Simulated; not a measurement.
# V_C (site 1) in SiC (P6_3mc), charge −2

How does the lattice of SiC (P6_3mc) respond to V_C (site 1) at charge −2, and which states lie at the filling edge? The model is a cell of 108 host atoms with 1 C taken out.

Method: plane-wave PAW DFT, r2SCAN; relaxation and single points of a defect supercell at fixed charge in a uniform background.

## (1) The structure

The cell holds 107 atoms: 54 Si and 53 C. Its edges and angles: a = 9.375 Å, b = 9.375 Å, c = 15.334 Å, α = 90.0°, β = 90.0°, γ = 120.0°. It derives from SiC (space group P6_3mc). Nearest the centre at fractional (0.556, 0.444, 0.542): Si88 at 1.91 Å, Si100 at 1.91 Å, Si53 at 1.91 Å, Si51 at 1.92 Å, C47 at 3.12 Å, C94 at 3.12 Å, C11 at 3.12 Å, C106 at 3.12 Å. The cell carries charge −2.

The host's dielectric constants go in as inputs: (7.09, 7.09, 7.35) for the electrons alone, (10.43, 10.43, 10.95) with the ions, computed on the host (DFPT, PBEsol, on the r2SCAN cell), and a cell off the functional's own equilibrium shifts the ionic part.

The relaxed host is scaled by +1.5 % along all axes; the dielectric constants are those of the unstrained host.

The cell's shortest repeat is 9.4 Å.

## (2) Relaxation, r2SCAN

Random displacements of about 0.05 Å break the site symmetry at the start, so that the relaxation can reach a distorted minimum if there is one. Forces are taken at one point at (¼, ¼, ¼). The cell holds 2 electrons more than the neutral one, with a uniform background that keeps it neutral on the whole.

Contents of qm2.relax/input.yaml:

```yaml
crystal:
  lattice:
    - [3.12484495, 0.0, 0.0]
    - [-1.56242248, 2.70619511, 0.0]
    - [0.0, 0.0, 15.33448237]
  atoms:
    - { symbol: Si, position: [0.33333333, 0.66666667, 0.8329854] }
    - { symbol: Si, position: [0.66666667, 0.33333333, 0.3329854] }
    - { symbol: Si, position: [0.66666667, 0.33333333, 0.66650102] }
    - { symbol: Si, position: [0.33333333, 0.66666667, 0.16650102] }
    - { symbol: Si, position: [0.0, 0.0, 0.49972248] }
    - { symbol: Si, position: [0.0, 0.0, 0.99972248] }
    - { symbol: C, position: [0.0, 0.0, 0.87436694] }
    - { symbol: C, position: [0.0, 0.0, 0.37436694] }
    - { symbol: C, position: [0.33333333, 0.66666667, 0.70799668] }
    - { symbol: C, position: [0.66666667, 0.33333333, 0.20799668] }
    - { symbol: C, position: [0.66666667, 0.33333333, 0.54152848] }
    - { symbol: C, position: [0.33333333, 0.66666667, 0.04152848] }
  supercell: [3, 3, 1]
  defects: [{ vacancy: 58 }]
total_charge: -2
basis:
  ecutwfc: 500
  xc_grid: 2
hamiltonian:
  xc: r2scan
  pseudopotentials: { kind: paw, paw: { folder: soft_1 } }
kpoints:
  mp_grid: { grid: [1, 1, 1], shift: [0.25, 0.25, 0.25] }
scf:
  occupations: { method: fixed }
  max_iter: 80
output:
  forces: true
  charged_corrections:
    epsilon: [7.09, 7.09, 7.35]
    static_epsilon: [10.43, 10.43, 10.95]
relax:
  f_tol: 0.02
  max_steps: 80
  random_displacement: { amplitude: 0.05, seed: 5799 }
checkpoint:
  write: "../qm2.relax.run"
  compress: false
  write_wavefunctions: true
  write_every: 100000
```

On the command line:

```bash
dft run input.yaml --threads 4 --pin off --max-ram 15073MiB --backend cpu --events-out ev --progress --plain --runs-dir out
```

Numbers of over 12 decimals in the logs are rounded to 6 here.

Log:

```text
[... repeated set-up lines and file paths are left out, and long positions are rounded to six places ...]
Engine: dft, aarch64-unknown-linux-gnu
Pseudopotentials: kind: paw
Pseudopotential: Si, paw, valence charge 4, recommended cutoff 500 eV (meta_gga), soft_1/Si.paw
Pseudopotential: C, paw, valence charge 4, recommended cutoff 500 eV (meta_gga), soft_1/C.paw
Functional definition: r2SCAN
  parameter k0 = 0.174
  parameter k1 = 0.065
  parameter a1 = 4.9479
  exchange = r2scan_x(k0 = k0, k1 = k1, a1 = a1)
  correlation = r2scan_c
Crystal: 107 atoms, lattice volume = 1167.076 Å³
Basis set: ecut = 500 eV, 29623 PW (Γ), exchange–correlation on 144×144×240 points (8 copies of the dense FFT grid, shifted against one another)
Bands: 322, of which v1, the nominal top of the filled ones, is band 215 counted from 1 (214 counted from 0)
Symmetry: 1 space group operations
k-points: 1
Non-local potential: Si, projectors of the file, l = 0: 2, l = 1: 2, l = 2: 1
Non-local potential: C, projectors of the file, l = 0: 2, l = 1: 2, l = 2: 1
PAW form: soft (Blöchl's): semilocal exchange-correlation on the pseudo side does not see the compensation charge
PAW frozen core: Si, regenerated for the run's functional (the file was generated under x = pbe(κ = 0.804, μ = 0.219515), c = pbe(β = 0.066725))
PAW frozen core: C, regenerated for the run's functional (the file was generated under x = pbe(κ = 0.804, μ = 0.219515), c = pbe(β = 0.066725))
PAW one-centre angular grid: Si, 302 points (default); XC on 160 Gauss nodes
PAW one-centre angular grid: C, 302 points (default); XC on 219 of its mesh's 2255 points in the sphere
Initial density: superposition of atomic densities (chi_scale 0.1, normalization cell, long waves kept (reshape's long-wave potential 0.12 eV rms))
Initial wavefunctions: pseudopotential atomic-orbital guess
Functional: x = r2scan, c = r2scan; τ floored in thin density (d = 2e-4 eV/Å³)
SCF iter   1: F=—  HF=-47901.701913 eV  |F-HF|=—  |Δ(HF+E_count)|=         —  Δρ=1.20e-1  dr2=2.17e2  dr2_τ=2.41e1  ethr=3.10e-3  ⟨swp⟩=5.0  Hψ=1101  notcnv=0  defer=104
preconditioner: auto → Resta (q_TF=auto, 2.310 Å⁻¹)  ε∞=3.9  [insulator: Δε(μ)=0.086 eV  Ē_g=13.146 eV  n_scr=244 (ndim 8)  ℏωp=22.5 eV  f_vac=0.000  ε∞_Penn≈3.9]
SCF iter   2: F=—  HF=-47849.956943 eV  |F-HF|=—  |Δ(HF+E_count)|=    5.17e1  Δρ=4.49e-2  dr2=2.30e1  dr2_τ=2.50e0  ethr=3.10e-3  ⟨swp⟩=4.0  Hψ=719  notcnv=0  defer=101
SCF iter   3: F=—  HF=-47852.364452 eV  |F-HF|=—  |Δ(HF+E_count)|=    2.41e0  Δρ=2.01e-2  dr2=9.59e0  dr2_τ=9.73e-2  ethr=3.10e-3  ⟨swp⟩=3.0  Hψ=422  notcnv=0  defer=102
SCF iter   4: F=—  HF=-47852.169082 eV  |F-HF|=—  |Δ(HF+E_count)|=   1.95e-1  Δρ=9.76e-3  dr2=3.50e0  dr2_τ=4.49e-2  ethr=2.23e-3  ⟨swp⟩=3.0  Hψ=341  notcnv=0  defer=104
SCF iter   5: F=—  HF=-47852.111508 eV  |F-HF|=—  |Δ(HF+E_count)|=   5.76e-2  Δρ=4.00e-3  dr2=2.91e-1  dr2_τ=2.33e-3  ethr=8.14e-4  ⟨swp⟩=2.0  Hψ=332  notcnv=0  defer=105
SCF iter   6: F=—  HF=-47852.119591 eV  |F-HF|=—  |Δ(HF+E_count)|=   8.08e-3  Δρ=1.46e-3  dr2=1.29e-1  dr2_τ=9.25e-4  ethr=6.76e-5  ⟨swp⟩=4.0  Hψ=485  notcnv=0  defer=105
SCF iter   7: F=—  HF=-47852.112080 eV  |F-HF|=—  |Δ(HF+E_count)|=   7.51e-3  Δρ=5.24e-4  dr2=6.92e-3  dr2_τ=1.37e-4  ethr=2.99e-5  ⟨swp⟩=3.0  Hψ=233  notcnv=0  defer=105
SCF iter   8: F=—  HF=-47852.112330 eV  |F-HF|=—  |Δ(HF+E_count)|=   2.50e-4  Δρ=2.83e-4  dr2=5.18e-3  dr2_τ=4.07e-5  ethr=1.61e-6  ⟨swp⟩=2.0  Hψ=437  notcnv=0  defer=105
SCF iter   9: F=—  HF=-47852.111989 eV  |F-HF|=—  |Δ(HF+E_count)|=   3.42e-4  Δρ=1.27e-4  dr2=7.64e-4  dr2_τ=3.31e-6  ethr=1.21e-6  ⟨swp⟩=2.0  Hψ=225  notcnv=0  defer=105
SCF iter  10: F=—  HF=-47852.111943 eV  |F-HF|=—  |Δ(HF+E_count)|=   4.59e-5  Δρ=3.47e-5  dr2=2.58e-5  dr2_τ=7.82e-7  ethr=1.78e-7  ⟨swp⟩=3.0  Hψ=350  notcnv=0  defer=105
SCF iter  11: F=-47852.111940 eV  HF=-47852.111944 eV  |F-HF|=4.03e-6  |Δ(HF+E_count)|=   1.72e-6  Δρ=1.65e-5  dr2=8.00e-6  dr2_τ=1.87e-7  ethr=2.33e-9  ⟨swp⟩=5.0  Hψ=948  notcnv=0
SCF 1 converged in 11 iterations: F = -47852.111940 eV  dr2 = 8.00e-6
  greatest PAW one-centre occupation: 0.667 electrons in one spin orbital (limit 2), on the C atom at site 46 (counted from 0), in its partial waves of l = 0
relax step   1: F+E_penalty+E_count = -47852.11194036 eV  Δ(F+E_penalty+E_count) = +0.000e0 eV  max|allowed force component| = 1.817e0 eV/Å  Δτ_max = 0.0000 Å  (11 SCF iters, dr2 threshold 1.00e-5 eV, accepted)
[... the SCF cycles and remarks between the steps are left out from here to the last step ...]
relax step   2: F+E_penalty+E_count = -47854.60167183 eV  Δ(F+E_penalty+E_count) = -2.490e0 eV  max|allowed force component| = 1.120e0 eV/Å  Δτ_max = 0.1062 Å  (7 SCF iters, dr2 threshold 1.00e-4 eV, accepted)
relax step   3: F+E_penalty+E_count = -47855.57573352 eV  Δ(F+E_penalty+E_count) = -9.741e-1 eV  max|allowed force component| = 7.312e-1 eV/Å  Δτ_max = 0.0956 Å  (7 SCF iters, dr2 threshold 7.84e-5 eV, accepted)
relax step   4: F+E_penalty+E_count = -47855.94468856 eV  Δ(F+E_penalty+E_count) = -3.690e-1 eV  max|allowed force component| = 8.607e-1 eV/Å  Δτ_max = 0.1129 Å  (6 SCF iters, dr2 threshold 1.00e-4 eV, accepted)
relax step   5: F+E_penalty+E_count = -47855.85885319 eV  Δ(F+E_penalty+E_count) = +8.584e-2 eV  max|allowed force component| = 1.034e0 eV/Å  Δτ_max = 0.1953 Å  (6 SCF iters, dr2 threshold 1.00e-4 eV, rejected (line search))
relax step   6: F+E_penalty+E_count = -47856.15573779 eV  Δ(F+E_penalty+E_count) = -2.110e-1 eV  max|allowed force component| = 2.265e-1 eV/Å  Δτ_max = 0.0820 Å  (7 SCF iters, accepted)
relax step   7: F+E_penalty+E_count = -47856.17681432 eV  Δ(F+E_penalty+E_count) = -2.108e-2 eV  max|allowed force component| = 1.454e-1 eV/Å  Δτ_max = 0.0287 Å  (5 SCF iters, dr2 threshold 3.55e-6 eV, accepted)
relax step   8: F+E_penalty+E_count = -47856.12738839 eV  Δ(F+E_penalty+E_count) = +4.943e-2 eV  max|allowed force component| = 6.642e-1 eV/Å  Δτ_max = 0.0683 Å  (6 SCF iters, dr2 threshold 1.46e-6 eV, rejected (line search))
relax step   9: F+E_penalty+E_count = -47856.18574588 eV  Δ(F+E_penalty+E_count) = -8.932e-3 eV  max|allowed force component| = 1.280e-1 eV/Å  Δτ_max = 0.0189 Å  (6 SCF iters, accepted)
relax step  10: F+E_penalty+E_count = -47856.19705717 eV  Δ(F+E_penalty+E_count) = -1.131e-2 eV  max|allowed force component| = 1.550e-1 eV/Å  Δτ_max = 0.0424 Å  (5 SCF iters, dr2 threshold 6.76e-6 eV, accepted)
relax step  11: F+E_penalty+E_count = -47856.20841034 eV  Δ(F+E_penalty+E_count) = -1.135e-2 eV  max|allowed force component| = 1.944e-1 eV/Å  Δτ_max = 0.0696 Å  (5 SCF iters, dr2 threshold 1.86e-5 eV, accepted)
relax step  12: F+E_penalty+E_count = -47855.86302571 eV  Δ(F+E_penalty+E_count) = +3.454e-1 eV  max|allowed force component| = 1.282e0 eV/Å  Δτ_max = 0.1688 Å  (6 SCF iters, dr2 threshold 3.78e-5 eV, rejected (line search))
relax step  13: F+E_penalty+E_count = -47856.22061567 eV  Δ(F+E_penalty+E_count) = -1.221e-2 eV  max|allowed force component| = 1.398e-1 eV/Å  Δτ_max = 0.0802 Å  (7 SCF iters, accepted)
relax step  14: F+E_penalty+E_count = -47856.22462515 eV  Δ(F+E_penalty+E_count) = -4.009e-3 eV  max|allowed force component| = 6.844e-2 eV/Å  Δτ_max = 0.0446 Å  (5 SCF iters, dr2 threshold 1.01e-5 eV, accepted)
relax step  15: F+E_penalty+E_count = -47856.22579194 eV  Δ(F+E_penalty+E_count) = -1.167e-3 eV  max|allowed force component| = 4.276e-2 eV/Å  Δτ_max = 0.0120 Å  (4 SCF iters, dr2 threshold 1.12e-6 eV, accepted)
relax step  16: F+E_penalty+E_count = -47856.22609746 eV  Δ(F+E_penalty+E_count) = -3.055e-4 eV  max|allowed force component| = 1.796e-2 eV/Å  Δτ_max = 0.0072 Å  (4 SCF iters, dr2 threshold 4.38e-7 eV, accepted)
iter 1 solved again at ethr=9.06e-11 eV; its pass at ethr=3.10e-3 eV (dr2=3.90e-7 eV) is discarded
SCF iter   1: F=—  HF=-47856.226097 eV  |F-HF|=—  |Δ(HF+E_count)|=         —  Δρ=6.32e-6  dr2=3.90e-7  dr2_τ=2.72e-8  ethr=9.06e-11  ⟨swp⟩=1.0  Hψ=726  notcnv=0  defer=101
SCF iter   2: F=—  HF=-47856.226097 eV  |F-HF|=—  |Δ(HF+E_count)|=   1.12e-7  Δρ=3.86e-6  dr2=1.32e-7  dr2_τ=2.34e-9  ethr=9.06e-11  ⟨swp⟩=3.0  Hψ=421  notcnv=0  defer=101
SCF iter   3: F=-47856.226098 eV  HF=-47856.226098 eV  |F-HF|=1.28e-9  |Δ(HF+E_count)|=   8.95e-8  Δρ=9.15e-7  dr2=1.21e-8  dr2_τ=1.48e-9  ethr=2.33e-11  ⟨swp⟩=4.0  Hψ=914  notcnv=0
SCF 17 converged in 3 iterations: F = -47856.226098 eV  dr2 = 1.21e-8
relax step  17: F+E_penalty+E_count = -47856.22609755 eV  Δ(F+E_penalty+E_count) = -8.667e-8 eV  max|allowed force component| = 1.804e-2 eV/Å  Δτ_max = 0.0000 Å  (3 SCF iters, accepted)
NSCF: frozen V_eff on 1 k-points
the band table was solved once a step of the walk had ended and its energy, with any forces and stress, was formed, with the checks that follow a solve (1652 applications of the Hamiltonian). They found nothing against the state; [...]
iter 1 solved again at ethr=2.81e-12 eV; its pass at ethr=3.10e-3 eV (dr2=1.21e-8 eV) is discarded
SCF iter   1: F=—  HF=-47856.226098 eV  |F-HF|=—  |Δ(HF+E_count)|=         —  Δρ=9.16e-7  dr2=1.21e-8  dr2_τ=1.48e-9  ethr=2.81e-12  ⟨swp⟩=1.0  Hψ=896  notcnv=0
SCF iter   2: F=-47856.226098 eV  HF=-47856.226098 eV  |F-HF|=1.90e-9  |Δ(HF+E_count)|=   1.75e-9  Δρ=5.10e-7  dr2=2.64e-9  dr2_τ=9.89e-11  ethr=2.81e-12  ⟨swp⟩=3.0  Hψ=706  notcnv=0
SCF 18 converged in 2 iterations: F = -47856.226098 eV  dr2 = 2.64e-9
NSCF: frozen V_eff on 1 k-points
the band table was solved once a step of the walk had ended and its energy, with any forces and stress, was formed, with the checks that follow a solve (1024 applications of the Hamiltonian). They found nothing against the state; [...]
SCF converged after 2 iterations
Free energy (F): -47856.226098 eV
Harris-Foulkes:  -47856.226098 eV  (|F-HF|=1.90e-9)
Internal energy: -47856.226098 eV  (E = F + TS)
E sigma→0 (E₀):  -47856.226098 eV
Fermi energy:    10.503599 eV
--- Per-component energies (eV) ---
  E_band       = 1164.827582
  E_kinetic    = 7012.629854
  E_local      = -5269.131444  (includes V_loc(G=0)·N_el)
  E_nonlocal   = 2339.824687
  E_hartree    = 1768.077565
  E_xc         = -5403.003324
  E_vxc        = -6260.773406  (∫ρ·V_xc dr)
  E_paw        = -33362.633786  (= ΣΔE_a)
  E_vpaw       = -486.081029  (= ΣTr[D̂ρ^β])
  E_aug_tail   = 0.000824  (compensation charges beyond the density's cutoff)
  E_vtau       = 292.202950  (kinetic-family band-sum trace: ∫τ·v_τ [+ j·A + Jᵃ·Aᵃ] dr)
  E_ewald      = -14936.550070
  E_core_change = -5.440403  (= ΣΔE_core)
  E_smearing   = -0.000000  (= −TS)
  E_closure    = 0.000000  (closes the sum)
  E_deformation_potential = -34.373285  (in the stress; not in F)
  Σ components = -47856.226098   (vs F -47856.226098, Δ=0.00e0)
--- Forces (eV/Å), atoms counted from 1 ---
  atom   1  Si    -0.00102851     0.00147761     0.00002625
  atom   2  Si     0.00061375    -0.00138158     0.00075602
  [... 8 atoms left out ...]
  atom  11  C     -0.00094884     0.00249211     0.00016156
  [... 11 atoms left out ...]
  atom  23  C      0.00326979     0.00210691    -0.00200525
  [... 23 atoms left out ...]
  atom  47  C      0.00351523    -0.00252316     0.00079486
  [... 3 atoms left out ...]
  atom  51  Si    -0.01793043    -0.00054580    -0.00552786
  [... 1 atom left out ...]
  atom  53  Si     0.00262154    -0.00911056     0.00509108
  [... 16 atoms left out ...]
  atom  70  C      0.00298614    -0.00389442     0.00171130
  [... 17 atoms left out ...]
  atom  88  Si    -0.01041969     0.00032446    -0.00886539
  [... 5 atoms left out ...]
  atom  94  C      0.00011578     0.00344269    -0.00228476
  [... 5 atoms left out ...]
  atom 100  Si    -0.00142613     0.01804657    -0.01329596
  [... 5 atoms left out ...]
  atom 106  C     -0.00056200    -0.00338216     0.00058540
  [... 1 atom left out ...]
  max |Σ_I F_I| component: 6.09e-2 eV/Å
--- Charged-cell corrections in eV (Makov–Payne, q = -2.000 e, ε = [10.430, 10.430, 10.950]) ---
  F (periodic)     = -47856.226098  (uncorrected; the corrections below are reported, never added to it)
  E_corr1          = +0.656247  (monopole, q²α_M/2ε̄L, of the cell on which ε is isotropic)
  F Makov-Payne    = -47855.569850  (F + E_corr1; no measured alignment; for a localised charge, not one spread in a band: unchecked)
  no potential alignment in this run, which stands beside a crystal: run the host's input off dft write-host-input, and read the two finished runs by dft place-levels (neither reads a slab, a wire or a sheet, whose cell leaves a vacuum)
--- Band table (eV) ---
  k-point 0: bands = ["-6.8002", "-6.4163", "-6.3482", "-6.3051", [... 314 left out ...] "17.0843", "17.1129", "17.1648", "17.1882"]
--- Relaxed structure (17 steps of the walk, 14 accepted, 0 SCFs on fresh bases) ---
  F+E_penalty+E_count = -47856.22609755 eV   max|allowed force component| = 1.804e-2 eV/Å
  atoms:
    - { symbol: Si, position: [0.111000, 0.222543, 0.832049] }
    - { symbol: Si, position: [0.223147, 0.111877, 0.335120] }
    [... 8 atoms left out ...]
    - { symbol: C, position: [0.215962, 0.102879, 0.542185] }
    [... 11 atoms left out ...]
    - { symbol: C, position: [0.220547, 0.442905, 0.542070] }
    [... 23 atoms left out ...]
    - { symbol: C, position: [0.555825, 0.113424, 0.540269] }
    [... 3 atoms left out ...]
    - { symbol: Si, position: [0.545251, 0.459626, 0.650678] }
    [... 1 atom left out ...]
    - { symbol: Si, position: [0.344702, 0.329155, 0.511206] }
    [... 16 atoms left out ...]
    - { symbol: C, position: [0.556301, 0.776814, 0.542100] }
    [... 17 atoms left out ...]
    - { symbol: Si, position: [0.660964, 0.344590, 0.493916] }
    [... 5 atoms left out ...]
    - { symbol: C, position: [0.888469, 0.444225, 0.540647] }
    [... 5 atoms left out ...]
    - { symbol: Si, position: [0.669722, 0.647409, 0.513346] }
    [... 5 atoms left out ...]
    - { symbol: C, position: [0.896372, 0.782320, 0.542451] }
    [... 1 atom left out ...]
```

Run time: 6.3 min. Hardware: 4 threads of Arm Neoverse V2, shared host; peak memory 3.1 GiB.

Step by step:

```
step  energy less that of the first step (eV)  largest force component (eV/Å)
   1                                   0.0000                          1.8174
   2                                  -2.4897                          1.1197
   3                                  -3.4638                          0.7312
   4                                  -3.8327                          0.8607
   5                                  -3.7469                          1.0337
   6                                  -4.0438                          0.2265
   7                                  -4.0649                          0.1454
   8                                  -4.0154                          0.6642
   9                                  -4.0738                          0.1280
  10                                  -4.0851                          0.1550
  11                                  -4.0965                          0.1944
  12                                  -3.7511                          1.2823
  13                                  -4.1087                          0.1398
  14                                  -4.1127                          0.0684
  15                                  -4.1139                          0.0428
  16                                  -4.1142                          0.0180
  17                                  -4.1142                          0.0180
```

Relaxation steps 5, 8, 12 were tried and not accepted.

The atoms that moved most (Å, from the sites as typed, ahead of the random displacement):

```
 atom      dx      dy      dz  length
 Si51  -0.167   0.125  -0.244   0.320
Si100   0.120  -0.155   0.208   0.286
 Si53   0.127  -0.033   0.175   0.219
 Si88  -0.105   0.093  -0.090   0.166
  C57  -0.073   0.042   0.038   0.092
  C91   0.040  -0.025  -0.079   0.092
  C11  -0.019  -0.066   0.009   0.069
 C106   0.050   0.038   0.013   0.064
```

The largest force component ends at 0.0180 eV/Å, within the tolerance of 0.02 eV/Å. The energy fell by 4.11 eV, counted from the randomly displaced start.

Neighbours of the ideal centre at the end:

```
 atom  distance (Å)
 Si51         1.687
Si100         1.708
 Si53         1.776
 Si88         1.820
  C45         3.067
 C103         3.073
  C92         3.087
  C56         3.090
  C47         3.104
  C70         3.112
  C94         3.122
  C23         3.133
```

(Part 1 of 2 ends here.)

[Logs are printed without paths, hosts, clocks, repeated set-up lines and the standing remarks that a program may print on its own settings, such as how far it seeks lower states.]

[Hosts, paths, dates, database ids (printed as entryN), source tags and the programs' standing remarks are cut or masked in the printed files.]

[A defect's name tells the site on which it was built; relaxed atoms can leave that site.]

[For some hosts the program warned that the k-mesh of the response run may be too coarse for force constants and the static dielectric constant; such warnings are not shown here.]
